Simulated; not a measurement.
## Al_i (4-fold void) in AlN (F-43m), charge +2

Wanted: the geometry of Al_i (4-fold void) at charge +2 in AlN (F-43m), and the states that it brings. We take a cell of 54 host atoms with 1 Al put in.

Method: plane-wave PAW DFT, r2SCAN and PBEsol; relaxation and single points of a defect supercell at fixed charge in a uniform background.

## (1) The structure

The cell holds 55 atoms: 28 Al and 27 N. Cell: a = 9.269 Å, b = 9.269 Å, c = 9.269 Å, α = 60.0°, β = 60.0°, γ = 60.0°. It derives from AlN (space group F-43m). Nearest the centre at fractional (0.250, 0.917, 0.250): Al55 at 0.00 Å, Al21 at 1.89 Å, Al19 at 1.89 Å, Al3 at 1.89 Å, Al33 at 1.89 Å, N20 at 2.18 Å, N4 at 2.18 Å, N2 at 2.18 Å. The cell carries charge +2.

Coordinates:

```xyz
55
Lattice="0.0000 6.5542 6.5542 6.5542 0.0000 6.5542 6.5542 6.5542 0.0000" Properties=species:S:1:pos:R:3 pbc="T T T"
Al    0.0000    0.0000    0.0000
N     1.0924    1.0924    1.0924
Al    2.1847    2.1847    0.0000
N     3.2771    3.2771    1.0924
Al    4.3695    4.3695    0.0000
N     5.4618    5.4618    1.0924
Al    2.1847    0.0000    2.1847
N     3.2771    1.0924    3.2771
Al    4.3695    2.1847    2.1847
N     5.4618    3.2771    3.2771
Al    6.5542    4.3695    2.1847
N     7.6466    5.4618    3.2771
Al    4.3695    0.0000    4.3695
N     5.4618    1.0924    5.4618
Al    6.5542    2.1847    4.3695
N     7.6466    3.2771    5.4618
Al    8.7389    4.3695    4.3695
N     9.8313    5.4618    5.4618
Al    0.0000    2.1847    2.1847
N     1.0924    3.2771    3.2771
Al    2.1847    4.3695    2.1847
N     3.2771    5.4618    3.2771
Al    4.3695    6.5542    2.1847
N     5.4618    7.6466    3.2771
Al    2.1847    2.1847    4.3695
N     3.2771    3.2771    5.4618
Al    4.3695    4.3695    4.3695
N     5.4618    5.4618    5.4618
Al    6.5542    6.5542    4.3695
N     7.6466    7.6466    5.4618
Al    4.3695    2.1847    6.5542
N     5.4618    3.2771    7.6466
Al    6.5542    4.3695    6.5542
N     7.6466    5.4618    7.6466
Al    8.7389    6.5542    6.5542
N     9.8313    7.6466    7.6466
Al    0.0000    4.3695    4.3695
N     1.0924    5.4618    5.4618
Al    2.1847    6.5542    4.3695
N     3.2771    7.6466    5.4618
Al    4.3695    8.7389    4.3695
N     5.4618    9.8313    5.4618
Al    2.1847    4.3695    6.5542
N     3.2771    5.4618    7.6466
Al    4.3695    6.5542    6.5542
N     5.4618    7.6466    7.6466
Al    6.5542    8.7389    6.5542
N     7.6466    9.8313    7.6466
Al    4.3695    4.3695    8.7389
N     5.4618    5.4618    9.8313
Al    6.5542    6.5542    8.7389
N     7.6466    7.6466    9.8313
Al    8.7389    8.7389    8.7389
N     9.8313    9.8313    9.8313
Al    7.6466    3.2771    7.6466
```

The host's dielectric constants go in as inputs: 4.64 for the electrons alone, 8.51 with the ions, computed on the host (DFPT, PBEsol, on the r2SCAN cell), and a cell off the functional's own equilibrium shifts the ionic part.

The cell's shortest repeat is 9.3 Å.

The total moment is held at 1 μB.

## (2) Relaxation, r2SCAN

Each atom starts 0.05 Å or so off its site in a random direction: a symmetric start keeps its symmetry, and would miss off-centre moves and Jahn–Teller distortions. Forces are taken at one point at (¼, ¼, ¼). The cell holds 2 electrons fewer than the neutral one, with a uniform background that keeps it neutral on the whole. The electron count is odd, so at least one spin is unpaired; this run locks the moment at 1 μB.

Contents of qp2_M1.relax/input.yaml:

```yaml
crystal:
  lattice:
    - [0.0, 2.18472995, 2.18472995]
    - [2.18472995, 0.0, 2.18472995]
    - [2.18472995, 2.18472995, 0.0]
  atoms:
    - { symbol: Al, position: [0.0, 0.0, 0.0] }
    - { symbol: "N", position: [0.25, 0.25, 0.25] }
  supercell: [3, 3, 3]
  defects: [{ interstitial: { symbol: Al, position: [0.25, 0.916667, 0.25] } }]
total_charge: 2
basis:
  ecutwfc: 500
  xc_grid: 2
hamiltonian:
  xc: r2scan
  pseudopotentials: { kind: paw, paw: { folder: soft_1 } }
kpoints:
  mp_grid: { grid: [1, 1, 1], shift: [0.25, 0.25, 0.25] }
magnetization:
  spin_polarized: true
  initial_magnetization: 1
  spin_locking: { lock_magnetization: hard }
scf:
  occupations: { method: fixed }
  max_iter: 100
output:
  forces: true
  charged_corrections: { epsilon: 4.64, static_epsilon: 8.51 }
relax:
  f_tol: 0.02
  max_steps: 80
  random_displacement: { amplitude: 0.05, seed: 7516 }
checkpoint:
  write: "../qp2_M1.relax.run"
  compress: false
  write_wavefunctions: true
  write_every: 100000
```

Launch:

```
$ dft run input.yaml --threads 4 --pin off --max-ram 7536MiB --backend cpu --events-out ev --progress --plain --runs-dir out
```

Numbers of over 12 decimals in the logs are rounded to 6 here.

Log:

```text
[... repeated set-up lines and file paths are left out, and long positions are rounded to six places ...]
Warning: This run holds its total moment fixed (magnetization.spin_locking.lock_magnetization: hard) and mixes its density by anderson or broyden (scf.mixing.algorithm, typed or taken by auto). [...]
Engine: dft, aarch64-unknown-linux-gnu
Pseudopotentials: kind: paw
Pseudopotential: Al, paw, valence charge 3, recommended cutoff 500 eV (meta_gga), soft_1/Al.paw
Pseudopotential: N, paw, valence charge 5, recommended cutoff 500 eV (meta_gga), soft_1/N.paw
Functional definition: r2SCAN
  parameter k0 = 0.174
  parameter k1 = 0.065
  parameter a1 = 4.9479
  exchange = r2scan_x(k0 = k0, k1 = k1, a1 = a1)
  correlation = r2scan_c
Crystal: 55 atoms, lattice volume = 563.102 Å³
Basis set: ecut = 500 eV, 14331 PW (Γ), exchange–correlation on 144×144×144 points (8 copies of the dense FFT grid, shifted against one another)
Bands: 164, of which v1, the nominal top of the filled ones, is band 109 counted from 1 (108 counted from 0)
Symmetry: 1 space group operations
k-points: 1
Non-local potential: Al, projectors of the file, l = 0: 2, l = 1: 2, l = 2: 1
Non-local potential: N, projectors of the file, l = 0: 2, l = 1: 2, l = 2: 1
PAW form: soft (Blöchl's): semilocal exchange-correlation on the pseudo side does not see the compensation charge
PAW frozen core: Al, regenerated for the run's functional (the file was generated under x = pbe(κ = 0.804, μ = 0.219515), c = pbe(β = 0.066725))
PAW frozen core: N, regenerated for the run's functional (the file was generated under x = pbe(κ = 0.804, μ = 0.219515), c = pbe(β = 0.066725))
PAW one-centre angular grid: Al, 302 points (default); XC on 160 Gauss nodes
PAW one-centre angular grid: N, 302 points (default); XC on 160 Gauss nodes
Initial density: superposition of atomic densities (chi_scale 0.1, normalization cell, long waves kept (reshape's long-wave potential 0.14 eV rms))
Starting moments: Σ|m| = 1 μB on 55 of 55 sites
Initial wavefunctions: pseudopotential atomic-orbital guess
Functional: x = r2scan, c = r2scan; τ floored in thin density (d = 2e-4 eV/Å³)
SCF iter   1: F=—  HF=-25639.732287 eV  |F-HF|=—  |Δ(HF+E_count)|=         —  Δρ=7.18e-2 (↑7.16e-2 ↓7.18e-2)  dr2=1.42e2  dr2_τ=3.88e0  dr2_m=8.73e-2  M=1.000 μB ∫|m|=1.009 μB  β_m=1.20  ethr=3.10e-3  ⟨swp⟩=5.0  Hψ=1086  notcnv=0  defer=104
preconditioner: auto → Resta (q_TF=auto, 2.327 Å⁻¹)  ε∞=3.3  [insulator: Δε(μ)=2.479 eV  Ē_g=15.251 eV  n_scr=112 (ndim 8)  ℏωp=23.1 eV  f_vac=0.000  ε∞_Penn≈3.3]
spin=Collinear: Resta preconditioning applied to the charge; magnetization (m = ρ↑ − ρ↓) channel mixes plain (no charge-response kernel on spin).
SCF iter   2: F=—  HF=-25610.760059 eV  |F-HF|=—  |Δ(HF+E_count)|=    2.90e1  Δρ=3.67e-2 (↑3.67e-2 ↓3.66e-2)  dr2=3.82e1  dr2_τ=3.22e-1  dr2_m=1.54e-3  M=1.000 μB ∫|m|=1.108 μB  β_m=1.20  ethr=3.10e-3  ⟨swp⟩=3.0  Hψ=584  notcnv=0  defer=103  κ⁻¹=1.0e0(r=1)
SCF iter   3: F=—  HF=-25605.859699 eV  |F-HF|=—  |Δ(HF+E_count)|=    4.90e0  Δρ=1.83e-2 (↑1.83e-2 ↓1.82e-2)  dr2=4.93e0  dr2_τ=4.85e-2  dr2_m=9.67e-4  M=1.000 μB ∫|m|=1.132 μB  β_m=1.20  ethr=3.10e-3  ⟨swp⟩=3.0  Hψ=525  notcnv=0  defer=105  κ⁻¹=5.9e-2(r=2)
SCF iter   4: F=—  HF=-25606.311523 eV  |F-HF|=—  |Δ(HF+E_count)|=   4.52e-1  Δρ=1.21e-2 (↑1.21e-2 ↓1.20e-2)  dr2=1.73e0  dr2_τ=2.37e-2  dr2_m=3.55e-4  M=1.000 μB ∫|m|=1.121 μB  β_m=1.20  ethr=2.27e-3  ⟨swp⟩=2.0  Hψ=293  notcnv=0  defer=105  κ⁻¹=6.5e-3(r=3)
SCF iter   5: F=—  HF=-25606.459037 eV  |F-HF|=—  |Δ(HF+E_count)|=   1.48e-1  Δρ=1.61e-3 (↑1.53e-3 ↓1.61e-3)  dr2=5.23e-2  dr2_τ=7.50e-4  dr2_m=5.66e-4  M=1.000 μB ∫|m|=1.100 μB  β_m=1.20  ethr=7.95e-4  ⟨swp⟩=3.0  Hψ=416  notcnv=0  defer=106  κ⁻¹=9.0e-5(r=4)
SCF iter   6: F=—  HF=-25606.456610 eV  |F-HF|=—  |Δ(HF+E_count)|=   2.43e-3  Δρ=8.41e-4 (↑8.41e-4 ↓8.38e-4)  dr2=1.33e-2  dr2_τ=1.64e-4  dr2_m=2.38e-4  M=1.000 μB ∫|m|=1.104 μB  β_m=1.20  ethr=2.41e-5  ⟨swp⟩=3.0  Hψ=455  notcnv=0  defer=107  κ⁻¹=8.5e-5(r=5)
SCF iter   7: F=—  HF=-25606.459798 eV  |F-HF|=—  |Δ(HF+E_count)|=   3.19e-3  Δρ=3.61e-4 (↑3.25e-4 ↓3.61e-4)  dr2=1.90e-3  dr2_τ=2.34e-5  dr2_m=1.92e-5  M=1.000 μB ∫|m|=1.104 μB  β_m=1.20  ethr=6.14e-6  ⟨swp⟩=3.0  Hψ=402  notcnv=0  defer=107  κ⁻¹=6.5e-6(r=6)
SCF iter   8: F=—  HF=-25606.459731 eV  |F-HF|=—  |Δ(HF+E_count)|=   6.70e-5  Δρ=2.42e-4 (↑2.33e-4 ↓2.42e-4)  dr2=7.91e-4  dr2_τ=9.32e-6  dr2_m=5.37e-6  M=1.000 μB ∫|m|=1.103 μB  β_m=1.20  ethr=8.74e-7  ⟨swp⟩=2.5  Hψ=420  notcnv=0  defer=107  κ⁻¹=2.8e-6(r=7)
SCF iter   9: F=—  HF=-25606.459960 eV  |F-HF|=—  |Δ(HF+E_count)|=   2.29e-4  Δρ=5.15e-5 (↑5.07e-5 ↓5.15e-5)  dr2=6.49e-5  dr2_τ=1.21e-6  dr2_m=6.43e-7  M=1.000 μB ∫|m|=1.102 μB  β_m=1.20  ethr=3.65e-7  ⟨swp⟩=2.0  Hψ=391  notcnv=0  defer=107  κ⁻¹=2.0e-7(r=8)
SCF iter  10: F=—  HF=-25606.459960 eV  |F-HF|=—  |Δ(HF+E_count)|=   1.77e-7  Δρ=2.69e-5 (↑2.69e-5 ↓2.55e-5)  dr2=9.24e-6  dr2_τ=2.53e-7  dr2_m=6.72e-8  M=1.000 μB ∫|m|=1.102 μB  β_m=1.20  ethr=4.61e-9  ⟨swp⟩=2.0  Hψ=913  notcnv=0  κ⁻¹=2.8e-7(r=8)
SCF iter  11: F=—  HF=-25606.459958 eV  |F-HF|=—  |Δ(HF+E_count)|=   1.41e-6  Δρ=1.52e-5 (↑1.44e-5 ↓1.52e-5)  dr2=2.21e-6  dr2_τ=6.87e-8  dr2_m=2.89e-8  M=1.000 μB ∫|m|=1.102 μB  β_m=1.20  ethr=4.26e-9  ⟨swp⟩=3.0  Hψ=757  notcnv=0  κ⁻¹=4.1e-7(r=8)
SCF iter  12: F=-25606.459958 eV  HF=-25606.459958 eV  |F-HF|=9.23e-8  |Δ(HF+E_count)|=   2.28e-7  Δρ=6.36e-6 (↑6.36e-6 ↓6.23e-6)  dr2=3.80e-7  dr2_τ=1.24e-8  dr2_m=7.35e-9  M=1.000 μB ∫|m|=1.102 μB  ethr=1.02e-9  ⟨swp⟩=3.0  Hψ=635  notcnv=0
SCF 1 converged in 12 iterations: F = -25606.459958 eV  dr2 = 3.80e-7
  greatest PAW one-centre occupation: 0.862 electrons in one spin orbital (limit 2), on the Al atom at site 54 (counted from 0), in its partial waves of l = 0
relax step   1: F+E_penalty+E_count = -25606.45995809 eV  Δ(F+E_penalty+E_count) = +0.000e0 eV  max|allowed force component| = 9.213e0 eV/Å  Δτ_max = 0.0000 Å  (12 SCF iters, dr2 threshold 1.00e-5 eV, accepted)
[... the SCF cycles and remarks between the steps are left out from here to the last step ...]
relax step   2: F+E_penalty+E_count = -25614.06302593 eV  Δ(F+E_penalty+E_count) = -7.603e0 eV  max|allowed force component| = 3.194e0 eV/Å  Δτ_max = 0.1952 Å  (8 SCF iters, dr2 threshold 1.00e-4 eV, accepted)
relax step   3: F+E_penalty+E_count = -25615.51839664 eV  Δ(F+E_penalty+E_count) = -1.455e0 eV  max|allowed force component| = 1.552e0 eV/Å  Δτ_max = 0.2000 Å  (10 SCF iters, dr2 threshold 1.00e-4 eV, accepted)
[...]
relax step  12: F+E_penalty+E_count = -25616.39286687 eV  Δ(F+E_penalty+E_count) = +1.993e-1 eV  max|allowed force component| = 1.189e0 eV/Å  Δτ_max = 0.2000 Å  (7 SCF iters, dr2 threshold 1.00e-4 eV, rejected (line search))
relax step  13: F+E_penalty+E_count = -25616.66059855 eV  Δ(F+E_penalty+E_count) = -6.840e-2 eV  max|allowed force component| = 1.370e-1 eV/Å  Δτ_max = 0.0658 Å  (10 SCF iters, accepted)
relax step  14: F+E_penalty+E_count = -25616.65528045 eV  Δ(F+E_penalty+E_count) = +5.318e-3 eV  max|allowed force component| = 2.041e-1 eV/Å  Δτ_max = 0.0231 Å  (7 SCF iters, dr2 threshold 1.17e-6 eV, rejected (line search))
relax step  15: F+E_penalty+E_count = -25616.66526952 eV  Δ(F+E_penalty+E_count) = -4.671e-3 eV  max|allowed force component| = 1.036e-1 eV/Å  Δτ_max = 0.0115 Å  (9 SCF iters, accepted)
relax step  16: F+E_penalty+E_count = -25616.66718993 eV  Δ(F+E_penalty+E_count) = -1.920e-3 eV  max|allowed force component| = 4.839e-2 eV/Å  Δτ_max = 0.0078 Å  (7 SCF iters, dr2 threshold 6.71e-7 eV, accepted)
relax step  17: F+E_penalty+E_count = -25616.66747553 eV  Δ(F+E_penalty+E_count) = -2.856e-4 eV  max|allowed force component| = 9.901e-3 eV/Å  Δτ_max = 0.0017 Å  (5 SCF iters, dr2 threshold 5.11e-7 eV, accepted)
iter 1 solved again at ethr=1.14e-10 eV; its pass at ethr=3.10e-3 eV (dr2=2.47e-7 eV) is discarded
SCF iter   1: F=—  HF=-25616.667476 eV  |F-HF|=—  |Δ(HF+E_count)|=         —  Δρ=3.34e-6 (↑3.30e-6 ↓3.34e-6)  dr2=2.47e-7  dr2_τ=1.61e-9  dr2_m=3.98e-10  M=1.000 μB ∫|m|=1.099 μB  β_m=1.20  ethr=1.14e-10  ⟨swp⟩=1.0  Hψ=772  notcnv=0  defer=103
SCF iter   2: F=—  HF=-25616.667476 eV  |F-HF|=—  |Δ(HF+E_count)|=   4.00e-9  Δρ=2.46e-6 (↑2.45e-6 ↓2.46e-6)  dr2=1.36e-7  dr2_τ=7.05e-10  dr2_m=2.62e-11  M=1.000 μB ∫|m|=1.099 μB  β_m=1.20  ethr=1.14e-10  ⟨swp⟩=1.5  Hψ=226  notcnv=0  defer=103  κ⁻¹=1.0e0(r=1)
SCF iter   3: F=-25616.667476 eV  HF=-25616.667476 eV  |F-HF|=2.44e-10  |Δ(HF+E_count)|=   1.64e-8  Δρ=6.38e-7 (↑6.32e-7 ↓6.38e-7)  dr2=1.04e-8  dr2_τ=1.28e-10  dr2_m=9.49e-11  M=1.000 μB ∫|m|=1.099 μB  ethr=4.61e-11  ⟨swp⟩=3.0  Hψ=729  notcnv=0
SCF 18 converged in 3 iterations: F = -25616.667476 eV  dr2 = 1.04e-8
relax step  18: F+E_penalty+E_count = -25616.66747559 eV  Δ(F+E_penalty+E_count) = -6.312e-8 eV  max|allowed force component| = 9.884e-3 eV/Å  Δτ_max = 0.0000 Å  (3 SCF iters, accepted)
NSCF: frozen V_eff on 1 k-points
the band table was solved once a step of the walk had ended and its energy, with any forces and stress, was formed, with the checks that follow a solve (1901 applications of the Hamiltonian). They found nothing against the state; [...]
iter 1 solved again at ethr=4.77e-12 eV; its pass at ethr=3.10e-3 eV (dr2=1.03e-8 eV) is discarded
SCF iter   1: F=—  HF=-25616.667476 eV  |F-HF|=—  |Δ(HF+E_count)|=         —  Δρ=6.37e-7 (↑6.31e-7 ↓6.37e-7)  dr2=1.04e-8  dr2_τ=1.28e-10  dr2_m=9.46e-11  M=1.000 μB ∫|m|=1.099 μB  β_m=1.20  ethr=4.77e-12  ⟨swp⟩=1.0  Hψ=914  notcnv=0
SCF iter   2: F=-25616.667476 eV  HF=-25616.667476 eV  |F-HF|=2.76e-10  |Δ(HF+E_count)|=   1.03e-9  Δρ=4.68e-7 (↑4.68e-7 ↓4.68e-7)  dr2=5.81e-9  dr2_τ=2.99e-11  dr2_m=3.27e-12  M=1.000 μB ∫|m|=1.099 μB  ethr=4.77e-12  ⟨swp⟩=2.0  Hψ=553  notcnv=0
SCF 19 converged in 2 iterations: F = -25616.667476 eV  dr2 = 5.81e-9
NSCF: frozen V_eff on 1 k-points
the band table was solved once a step of the walk had ended and its energy, with any forces and stress, was formed, with the checks that follow a solve (1270 applications of the Hamiltonian). They found nothing against the state; [...]
SCF converged after 2 iterations
Stability not checked: this state was not tested for a lower state beside it, because the mixer in use, unlike msr1, does not test its closes by its own steps (another_mixer; see scf.mixing.algorithm and scf.lower_state_search)
Magnetization: 1.0000 μB (109.0000 up, 108.0000 down)
Absolute magnetization: 1.1054 μB (∫|ρ↑−ρ↓|, with the PAW one-centre terms)
Spin contamination: 0.0043 ħ² per cell (⟨S²⟩ above its minimum at these occupations)
Per-site moments (μB) at R_I (Å): [(0.00631762, 0.772562), (0.032809, 0.774970), (0.00109422, 0.728829), [... 52 left out ...]
Free energy (F): -25616.667476 eV
Harris-Foulkes:  -25616.667476 eV  (|F-HF|=2.76e-10)
Internal energy: -25616.667476 eV  (E = F + TS)
E sigma→0 (E₀):  -25616.667476 eV
Fermi energy:    9.849144 (↑ 9.849144, ↓ 6.998973) eV
--- Per-component energies (eV) ---
  E_band       = 362.098185
  E_kinetic    = 4282.990974
  E_local      = -5666.287065  (includes V_loc(G=0)·N_el)
  E_nonlocal   = 1185.133661
  E_hartree    = 2127.594506
  E_xc         = -2622.991652
  E_vxc        = -3196.887837  (∫ρ·V_xc dr)
  E_paw        = -16810.031792  (= ΣΔE_a)
  E_vpaw       = -668.105634  (= ΣTr[D̂ρ^β])
  E_aug_tail   = -0.000018  (compensation charges beyond the density's cutoff)
  E_vtau       = 170.065094  (kinetic-family band-sum trace: ∫τ·v_τ [+ j·A + Jᵃ·Aᵃ] dr)
  E_ewald      = -8110.594814
  E_core_change = -2.481276  (= ΣΔE_core)
  E_smearing   = -0.000000  (= −TS)
  E_closure    = 0.000000  (closes the sum)
  E_deformation_potential = 35.280532  (in the stress; not in F)
  Σ components = -25616.667476   (vs F -25616.667476, Δ=0.00e0)
--- Forces (eV/Å), atoms counted from 1 ---
  atom   1  Al     0.00046285     0.00190425    -0.00019803
  atom   2  N     -0.00450849    -0.00337754     0.00444063
  atom   3  Al     0.00095841     0.00187499    -0.00009217
  atom   4  N     -0.00500400    -0.00164520    -0.00112414
  [... 14 atoms left out ...]
  atom  19  Al     0.00136367    -0.00028602    -0.00418130
  atom  20  N     -0.00311127    -0.00305462    -0.00033253
  atom  21  Al    -0.00080544     0.00101097    -0.00517748
  [... 10 atoms left out ...]
  atom  32  N     -0.00475881    -0.00400940     0.00313949
  atom  33  Al     0.00084386     0.00106663     0.00220383
  atom  34  N     -0.00171404    -0.00626652    -0.00053651
  [... 20 atoms left out ...]
  atom  55  Al     0.00984478     0.00859332     0.00582848
  max |Σ_I F_I| component: 3.19e-3 eV/Å
--- Charged-cell corrections in eV (Makov–Payne, q = +2.000 e, ε = 8.510) ---
  F (periodic)     = -25616.667476  (uncorrected; the corrections below are reported, never added to it)
  E_corr1          = +1.183667  (monopole, q²α_M/2εL)
  F Makov-Payne    = -25615.483809  (F + E_corr1; no measured alignment; for a localised charge, not one spread in a band: unchecked)
  no potential alignment in this run, which stands beside a crystal: run the host's input off dft write-host-input, and read the two finished runs by dft place-levels (neither reads a slab, a wire or a sheet, whose cell leaves a vacuum)
--- Band table (eV) ---
  k-point 0 ↑: bands = ["-9.0463", "-8.3001", "-7.8879", "-7.8464", [... 156 left out ...] "18.4258", "18.6541", "18.7423", "18.9285"]
  k-point 0 ↓: bands = ["-9.0101", "-8.2691", "-7.8584", "-7.8065", [... 156 left out ...] "18.5512", "18.7186", "18.8119", "18.9980"]
--- Relaxed structure (18 steps of the walk, 16 accepted, 0 SCFs on fresh bases) ---
  F+E_penalty+E_count = -25616.66747559 eV   max|allowed force component| = 9.884e-3 eV/Å
  atoms:
    - { symbol: Al, position: [0.003049, -0.008750, -0.005448] }
    - { symbol: N, position: [0.094105, 0.073094, 0.097119] }
    - { symbol: Al, position: [-0.022088, -0.003643, 0.350534] }
    - { symbol: N, position: [0.098062, 0.072940, 0.406376] }
    [... 14 atoms left out ...]
    - { symbol: Al, position: [0.309085, -0.024198, -0.060612] }
    - { symbol: N, position: [0.419802, 0.086550, 0.107374] }
    - { symbol: Al, position: [0.345983, 0.012792, 0.359383] }
    [... 10 atoms left out ...]
    - { symbol: N, position: [0.406356, 0.760838, 0.097133] }
    - { symbol: Al, position: [0.329577, 0.644636, 0.350573] }
    - { symbol: N, position: [0.406171, 0.764823, 0.406377] }
    [... 20 atoms left out ...]
    - { symbol: Al, position: [0.284324, 0.950991, 0.202778] }
```

Elapsed: 4.1 min, on 4 threads of Arm Neoverse V2, shared host; peak memory 1.8 GiB; 16 min of CPU time.

Relaxation path:

| step | energy less that of the first step (eV) | largest force component (eV/Å) |
| --- | --- | --- |
| 1 | 0.0000 | 9.2125 |
| 2 | -7.6031 | 3.1941 |
| 3 | -9.0584 | 1.5520 |
| 4 | -9.3272 | 0.8967 |
| 5 | -9.7349 | 0.7924 |
| 6 | -9.8945 | 0.3876 |
| 7 | -9.9308 | 0.3427 |
| 8 | -9.9312 | 0.6813 |
| 9 | -10.0101 | 0.5000 |
| 10 | -10.0913 | 0.3823 |
| 11 | -10.1322 | 0.5928 |
| 12 | -9.9329 | 1.1889 |
| 13 | -10.2006 | 0.1370 |
| 14 | -10.1953 | 0.2041 |
| 15 | -10.2053 | 0.1036 |
| 16 | -10.2072 | 0.0484 |
| 17 | -10.2075 | 0.0099 |
| 18 | -10.2075 | 0.0099 |

Relaxation steps 12, 14 were tried and not accepted.

The atoms that moved most (Å, from the sites as typed, ahead of the random displacement):

| atom | dx | dy | dz | length |
| --- | --- | --- | --- | --- |
| Al19 | -0.556 | -0.555 | -0.318 | 0.848 |
| Al55 | -0.084 | -0.084 | 0.450 | 0.465 |
| Al21 | 0.255 | 0.254 | 0.166 | 0.397 |
| N20 | 0.179 | 0.179 | 0.041 | 0.256 |
| N22 | 0.124 | 0.124 | 0.148 | 0.230 |
| Al33 | -0.031 | 0.089 | -0.169 | 0.194 |
| Al3 | 0.089 | -0.031 | -0.169 | 0.194 |
| N32 | 0.162 | 0.024 | 0.003 | 0.163 |

The largest force component ends at 0.0099 eV/Å, within the tolerance of 0.02 eV/Å. The energy fell by 10.21 eV, counted from the randomly displaced start.

Neighbours of Al55 at the end:

| atom | distance (Å) |
| --- | --- |
| N20 | 1.815 |
| N32 | 1.992 |
| N2 | 1.993 |
| N34 | 2.177 |
| N4 | 2.178 |
| Al21 | 2.180 |
| Al19 | 2.235 |
| Al33 | 2.368 |
| Al3 | 2.369 |

(Continued in part 2 of 2.)

[Logs are printed without paths, hosts, clocks, repeated set-up lines and the standing remarks that a program may print on its own settings, such as how far it seeks lower states.]

[Hosts, paths, dates, database ids (printed as entryN), source tags and the programs' standing remarks are cut or masked in the printed files.]

[A defect's name tells the site on which it was built; relaxed atoms can leave that site.]

[For some hosts the program warned that the k-mesh of the response run may be too coarse for force constants and the static dielectric constant; such warnings are not shown here.]
